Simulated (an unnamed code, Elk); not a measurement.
# Polarisability and absorbance of two-dimensional TiS2, part 2 of 2

Wanted: the polarisability per area and the absorbance of a TiS2 sheet. The cell is first relaxed with the unnamed code.

Elk 11.2.3 (patched build); DFT, PBEsol, all-electron APW+lo, Dirac cores, scalar-relativistic bands, independent-particle optical response without local fields.

So far: Starting point; Relaxation.

### 3. Ground state

The self-consistent density comes first; it also tells whether there is a gap, which decides the occupations and the need for a Drude term.

This step: DFT, PBEsol, all-electron APW+lo, Dirac cores, scalar-relativistic bands, ground state (Elk 11.2.3 (patched build)).

The cell differs from the one that the last finished run ended in (c 29.406 → 18.803 Å).

elk.in reads:

```
tasks
  0
  120

xctype
  22

nempty
  14

lorbcnd
  .true.

rgkmax
  7.0

swidth
  0.0018375

maxscl
  100

epsengy
  1e-05

sppath
  './'

avec
  6.322540115565 0.000000005264 0.000000000000
  -3.161270062341 5.475480353893 0.000000000000
  0.000000000000 0.000000000000 35.532830765546

atoms
  2
  'Ti.in'
  1
  1.000000000000 1.000000000000 0.500000000000   0.000 0.000 0.000
  'S.in'
  2
  0.666666666667 0.333333333333 0.575942637400   0.000 0.000 0.000
  0.333333333333 0.666666666667 0.424057362600   0.000 0.000 0.000

ngridk
  14 14 1

vkloff
  0.2500 0.5000 0.0000
```

Command:

```console
OMP_NUM_THREADS=2 elk
```

Numbers of over 12 decimals in the logs are rounded to 6 here.

Log:

```text
┌─────────────────────────┐
│ Elk code version 11.2.3 │
└─────────────────────────┘

All units are atomic (Hartree, Bohr, etc.)

┌─────────────────────────────────────────────────┐
│ Ground-state run starting from atomic densities │
└─────────────────────────────────────────────────┘

Lattice vectors :
   6.322540116      0.5264000000E-08   0.000000000
  -3.161270062       5.475480354       0.000000000
   0.000000000       0.000000000       35.53283077

Reciprocal lattice vectors :
  0.9937754746      0.5737565389      -0.000000000
 -0.9553927254E-09   1.147513076       0.000000000
   0.000000000      -0.000000000      0.1768276034

Unit cell volume      :    1230.109086
Brillouin zone volume :   0.2016489564

Muffin-tin inner radius fraction :   0.1000000000E-01

Nuclei treated as point charges

Species : 1 (Ti)
 parameters loaded from : Ti.in
 name : titanium
 nuclear charge    :   -22.00000000
 electronic charge :    22.00000000
 atomic mass :    87256.20317
 muffin-tin radius :    2.342316055
 number of radial points in muffin-tin :    993
 inner part over the whole radius :   0.9901857812E-02
 number on inner part of muffin-tin    :    698
 approximate nuclear radius :   0.6805665174E-04
 number of mesh points to nuclear radius :    325
 atomic positions (lattice), magnetic fields (Cartesian) :
  1 :   0.00000000  0.00000000  0.00000000    0.00000000  0.00000000  0.00000000

Species : 2 (S)
 parameters loaded from : S.in
 name : sulphur
 nuclear charge    :   -16.00000000
 electronic charge :    16.00000000
 atomic mass :    58450.91931
 muffin-tin radius :    2.147123050
 number of radial points in muffin-tin :    793
 inner part over the whole radius :   0.9963435666E-02
 number on inner part of muffin-tin    :    554
 approximate nuclear radius :   0.6195814986E-04
 number of mesh points to nuclear radius :    251
 atomic positions (lattice), magnetic fields (Cartesian) :
  1 :  -0.33333333  0.33333333  0.07594264    0.00000000  0.00000000  0.00000000
  2 :   0.33333333 -0.33333333 -0.07594264    0.00000000  0.00000000  0.00000000

Total number of atoms per unit cell :    3
Total muffin-tin volume :    136.7558385
 ratio of muffin-tin to unit cell volume :   0.1111737488

Spin treatment :
 spin-unpolarised

Number of Bravais lattice symmetries :   24
Number of crystal symmetries         :   12
Crystal has inversion symmetry
Real symmetric eigensolver will be used

k-point grid :     14    14     1
k-point offset :   0.2500000000      0.5000000000       0.000000000
k-point set is reduced with full crystal symmetry group
Total number of k-points :      105

Muffin-tin radius times maximum |G+k| :    7.000000000
 using average radius
Maximum |G+k| for APW functions       :    3.164288906
Maximum (1/2)|G+k|²                   :    5.006362140
Maximum |G| for potential and density :    12.00000000
Constant for pseudocharge density :    7
 order of it for each species :   14  14
 order of it for pair densities of each species (exact exchange by exxq0 0: 14) :   11   9
Radial integration step length :    1

G-vector grid sizes :     25    25   140
Number of G-vectors :    35727

Maximum angular momentum used for
 APW functions            :    8
 outer part of muffin-tin :    6
 inner part of muffin-tin :    2

Total nuclear charge    :   -54.00000000
Total core charge       :    30.00000000
Total valence charge    :    24.00000000
Total excess charge     :    0.000000000
Total electronic charge :    54.00000000

Effective Wigner radius, rₛ :    1.758546078

Number of empty states         :     42
Total number of valence states :     55
Total number of core states    :     30

Conduction state local-orbitals added automatically
Third-order local-orbitals added for an l without core states : F
Total number of local-orbitals :    170

Exchange-correlation functional :     22     0     0
 PBEsol, Phys. Rev. Lett. 100, 136406 (2008)
 gradient requirement :    1
 generalised gradient approximation (GGA)

Smearing type :    3
 Fermi-Dirac
Smearing width :   0.1837500000E-02
Effective electronic temperature (K) :    580.2366081

Mixing type :    3
 Broyden mixing, J. Phys. A: Math. Gen. 17, L317 (1984)

Kohn-Sham potential initialised from atomic data

┌──────────────────────────────┐
│ Self-consistent loop started │
└──────────────────────────────┘

┌─────────────────┐
│ Loop number : 1 │
└─────────────────┘

Energies :
 Fermi                       :    -0.164164
 sum of occupied eigenvalues :     -964.32981075146
 electron kinetic            :      1659.9147145353
 core electron kinetic       :      1565.8746123370
 Coulomb                     :     -3219.4095224437
 Coulomb potential           :     -2503.1445915396
 nuclear-nuclear             :      690.04208134141
 electron-nuclear            :     -5317.7808239537
 Hartree                     :      1408.3292201686
 Madelung                    :     -1967.8372266739
 xc potential                :     -121.09993374709
 exchange                    :     -88.558924512340
 correlation                 :     -2.554672
 electron entropic           :    -0.49318669281988E-06
 total energy                :     -1650.6084054084

Density of states at Fermi energy :   0.1499119799E-01
 (states/Hartree/unit cell)

Estimated indirect band gap :   0.2929676538E-01
 from k-point 98 to k-point 46
Estimated direct band gap   :   0.5235971672E-01
 at k-point 98

Charges :
 core                        :    30.00000000
 valence                     :    24.00000000
 interstitial                :    4.909562780
 muffin-tins (core leakage)
  species : 1 (Ti)
   atom 1                    :    19.90113201     ( -0.2184390215E-06)
  species : 2 (S)
   atom 1                    :    14.59465260     (  0.1015478860E-03)
   atom 2                    :    14.59465260     (  0.1015478860E-03)
 total in muffin-tins        :    49.09043722
 total calculated charge     :    53.99814201
 total charge                :    54.00000000
 error                       :   0.1857986491E-02

┌─────────────────┐
│ Loop number : 2 │
└─────────────────┘

Energies :
 Fermi                       :    -0.163484
 sum of occupied eigenvalues :     -964.30709480205
 electron kinetic            :      1659.8366148277
 core electron kinetic       :      1565.8091233937
 Coulomb                     :     -3219.4440964029
 Coulomb potential           :     -2503.0434778870
 nuclear-nuclear             :      690.04208134141
 electron-nuclear            :     -5317.9515530347
 Hartree                     :      1408.4653752903
 Madelung                    :     -1967.9223574594
 xc potential                :     -121.10023174268
 exchange                    :     -88.561769334269
 correlation                 :     -2.554817
 electron entropic           :    -0.64693385988634E-06
 total energy                :     -1650.7240690522

Density of states at Fermi energy :   0.2030423767E-01
 (states/Hartree/unit cell)

Estimated indirect band gap :   0.2816514405E-01
 from k-point 98 to k-point 46
Estimated direct band gap   :   0.5094642065E-01
 at k-point 98

Charges :
 core                        :    30.00000000
 valence                     :    24.00000000
 interstitial                :    4.909619559
 muffin-tins (core leakage)
  species : 1 (Ti)
   atom 1                    :    19.91565614     ( -0.2184412651E-06)
  species : 2 (S)
   atom 1                    :    14.58736215     (  0.1015948197E-03)
   atom 2                    :    14.58736215     (  0.1015948197E-03)
 total in muffin-tins        :    49.09038044
 total calculated charge     :    53.99814488
 total charge                :    54.00000000
 error                       :   0.1855123467E-02

RMS change in Kohn-Sham potential (target) :   0.3886342211     (  0.1000000000E-05)
Absolute change in total energy (target)   :   0.1156636438     (  0.1000000000E-04)

[... 14 loops left out ...]

┌──────────────────┐
│ Loop number : 17 │
└──────────────────┘

Energies :
 Fermi                       :    -0.86263739320578E-01
 sum of occupied eigenvalues :     -960.34445125781
 electron kinetic            :      1661.4610308108
 core electron kinetic       :      1565.6338817158
 Coulomb                     :     -3220.3867066269
 Coulomb potential           :     -2502.6051104577
 nuclear-nuclear             :      690.04208134141
 electron-nuclear            :     -5320.2721877285
 Hartree                     :      1409.8433997602
 Madelung                    :     -1969.0841513981
 xc potential                :     -119.20037161088
 exchange                    :     -88.660788168099
 correlation                 :     -2.556766
 electron entropic           :    -0.18299091493432E-03
 total energy                :     -1650.1434132588

Density of states at Fermi energy :    15.93732095
 (states/Hartree/unit cell)

Estimated indirect band gap :   0.1947502278E-02
 from k-point 1 to k-point 98
Estimated direct band gap   :   0.2586042419E-01
 at k-point 1

Charges :
 core                        :    30.00000000
 valence                     :    24.00000000
 interstitial                :    4.937025635
 muffin-tins (core leakage)
  species : 1 (Ti)
   atom 1                    :    20.28125810     ( -0.2184876671E-06)
  species : 2 (S)
   atom 1                    :    14.39085813     (  0.1012740683E-03)
   atom 2                    :    14.39085813     (  0.1012740683E-03)
 total in muffin-tins        :    49.06297437
 total calculated charge     :    53.99831987
 total charge                :    54.00000000
 error                       :   0.1680132773E-02

RMS change in Kohn-Sham potential (target) :   0.9170570233E-07 (  0.1000000000E-05)
Absolute change in total energy (target)   :   0.9795286587E-05 (  0.1000000000E-04)

Convergence targets achieved

┌──────────────────┐
│ Loop number : 18 │
└──────────────────┘

Energies :
 Fermi                       :    -0.86263727869393E-01
 sum of occupied eigenvalues :     -960.34445071350
 electron kinetic            :      1661.4610309653
 core electron kinetic       :      1565.6338817601
 Coulomb                     :     -3220.3867064075
 Coulomb potential           :     -2502.6051124462
 nuclear-nuclear             :      690.04208134141
 electron-nuclear            :     -5320.2721852972
 Hartree                     :      1409.8433975483
 Madelung                    :     -1969.0841501844
 xc potential                :     -119.20036923262
 exchange                    :     -88.660788142891
 correlation                 :     -2.556766
 electron entropic           :    -0.18299087360811E-03
 total energy                :     -1650.1434128572

Density of states at Fermi energy :    15.93731689
 (states/Hartree/unit cell)

Estimated indirect band gap :   0.1947501560E-02
 from k-point 1 to k-point 98
Estimated direct band gap   :   0.2586042807E-01
 at k-point 1

Charges :
 core                        :    30.00000000
 valence                     :    24.00000000
 interstitial                :    4.937025651
 muffin-tins (core leakage)
  species : 1 (Ti)
   atom 1                    :    20.28125796     ( -0.2184884753E-06)
  species : 2 (S)
   atom 1                    :    14.39085819     (  0.1012740698E-03)
   atom 2                    :    14.39085819     (  0.1012740698E-03)
 total in muffin-tins        :    49.06297435
 total calculated charge     :    53.99831987
 total charge                :    54.00000000
 error                       :   0.1680132782E-02

┌──────────────────────────────┐
│ Self-consistent loop stopped │
└──────────────────────────────┘

Warning : core states of species 2 leak from the muffin-tin :   0.1012740698E-03

Wrote STATE.OUT
```

Read-outs, printed or worked out from the files:

| Property | Result |
| --- | --- |
| total energy | -1650 Ha |
| Fermi energy | -2.347 eV |
| DOS at the Fermi level | 0.5857 states/eV/cell |

There are states at the Fermi level within the smearing, so the occupations stay smeared and the carriers get a Drude term.

### 4. Independent particles

The spectrum is a sum over vertical transitions between filled and empty bands at the fixed density, so many empty bands are needed.

This step: DFT, PBEsol, all-electron APW+lo, Dirac cores, scalar-relativistic bands, independent-particle optical response without local fields (Elk 11.2.3 (patched build)).

elk.in: that of step 3 with these lines changed.

```diff
@@ -1,4 +1,10 @@
 tasks
-  0
-  120
+  121
+
+optcomp
+  1 1
+  3 3
+
+intraband
+  .true.
 
@@ -17,9 +23,7 @@
 swidth
-  0.0018375
+  0.0110248
 
-maxscl
-  100
-
-epsengy
-  1e-05
+wplot
+  400 100 0
+  0.0 0.55124
```

Command:

```console
OMP_NUM_THREADS=2 elk
```

Log:

```text
┌─────────────────────────────────┐
│ Elk code version 11.2.3 started │
└─────────────────────────────────┘

Info(readinput): the functional depends on the density's gradient
 muffin-tin radial points multiplied by    2.00000
 (not where nrmtscf is given)

┌────────────────────┐
│ Current task : 121 │
└────────────────────┘
Info(checkmt): changed muffin-tin radius of species 1 (Ti) from   2.4000 to   2.3423
Info(checkmt): changed muffin-tin radius of species 2 (S) from   2.2000 to   2.1471

Info(findsymcrys): atomic basis shift (lattice) :
   0.000000000       0.000000000      0.5000000000
See GEOMETRY.OUT for new atomic positions

Info(dielectric):
 dielectric tensor written to EPSILON_ij.OUT
 optical conductivity written to SIGMA_ij.OUT
 plasma frequency written to PLASMA_ij.OUT
 for components
  i = 1, j = 1
  i = 3, j = 3

┌──────────────────┐
│ Elk code stopped │
└──────────────────┘
```

The absorbance of the free sheet, E ∥ x has structure finer than the step of the table below, so its rows give means over 0.5 eV, whole bins alone (the curve runs from 0.3 to 15.0 eV). Peaks (eV: height): 1.57: 9.79, 4.28: 12.3, 10.54: 12.9.

Sum at mesh points, not converged in k. Table of absorbance of the free sheet, E ∥ x by photon energy; means over each step:

photon energy (eV), absorbance of the free sheet, E ∥ x (%) and a bar from the least value:
```
      1.0        4.9 #
      1.5        9.0 ################
      2.0        6.9 #########
      2.5        5.1 ##
      3.0        5.9 #####
      3.5        7.5 ###########
      4.0       10.9 #######################
      4.5       12.0 ###########################
      5.0       11.5 #########################
      5.5       10.1 #####################
      6.0        8.2 #############
      6.5        6.1 ######
      7.0        5.2 ##
      7.5        4.5 
      8.0        6.0 #####
      8.5        7.6 ###########
      9.0        8.9 ################
      9.5       10.2 #####################
     10.0       11.7 ##########################
     10.5       12.7 ##############################
     11.0       11.9 ###########################
     11.5       10.5 ######################
     12.0        9.9 ####################
     12.5        9.4 ##################
     13.0        8.6 ###############
     13.5        8.2 #############
     14.0        7.4 ###########
     14.5        6.0 #####
```

The Im polarisability per area, E ∥ x has structure finer than the step of the table below, so its rows give means over 0.5 eV, whole bins alone (the curve runs from 0.3 to 15.0 eV). Peaks (eV: height): 1.46: 11.3, 4.16: 5.21.

Sum at mesh points, not converged in k. The Im polarisability per area, E ∥ x by photon energy; means over each step:

photon energy (eV), Im polarisability per area, E ∥ x (Å) and a bar:
```
      1.0        8.0 ######################
      1.5       10.5 ##############################
      2.0        5.9 ################
      2.5        3.4 ########
      3.0        3.3 ########
      3.5        3.7 #########
      4.0        4.8 #############
      4.5        4.8 #############
      5.0        4.1 ##########
      5.5        3.2 ########
      6.0        2.3 #####
      6.5        1.6 ###
      7.0        1.2 ##
      7.5        1.0 #
      8.0        1.3 ##
      8.5        1.5 ###
      9.0        1.7 ###
      9.5        1.9 ####
     10.0        2.1 ####
     10.5        2.2 #####
     11.0        1.9 ####
     11.5        1.6 ###
     12.0        1.4 ##
     12.5        1.3 ##
     13.0        1.1 #
     13.5        1.0 #
     14.0        0.9 #
     14.5        0.7
```

### 5. Results

At this level (PBEsol, independent particles) the TiS2 sheet is metallic or nearly so and absorbs 5.5 % of green light at normal incidence. The carriers' damping of 0.3 eV is typed, not computed; it shapes the response at the lowest energies. The run has no spin polarisation; magnetic order or correlation, untested here, could change the spectrum. In the base run the cell is 18.8 Å high, and the in-plane polarisability is (ε − 1) times that height over 4π; a run in another cell uses its own height. The sum runs over mesh points 0.15 Å⁻¹ apart with no interpolation, so peaks are partly noise of the mesh, and the Drude plasma energy, a sum over the Fermi surface, isn't converged. Besides steps told in other documents, this task had 2 steps that ran out of time; those not told in a step above aren't shown.

[Machine, clock and banner lines and Python warnings are left out of the logs.]

[Logs are printed without paths, hosts, clocks, repeated set-up lines and the standing remarks that a program may print on its own settings, such as how far it seeks lower states.]

[Hosts, paths, dates, database ids (printed as entryN), source tags and the programs' standing remarks are cut or masked in the printed files.]
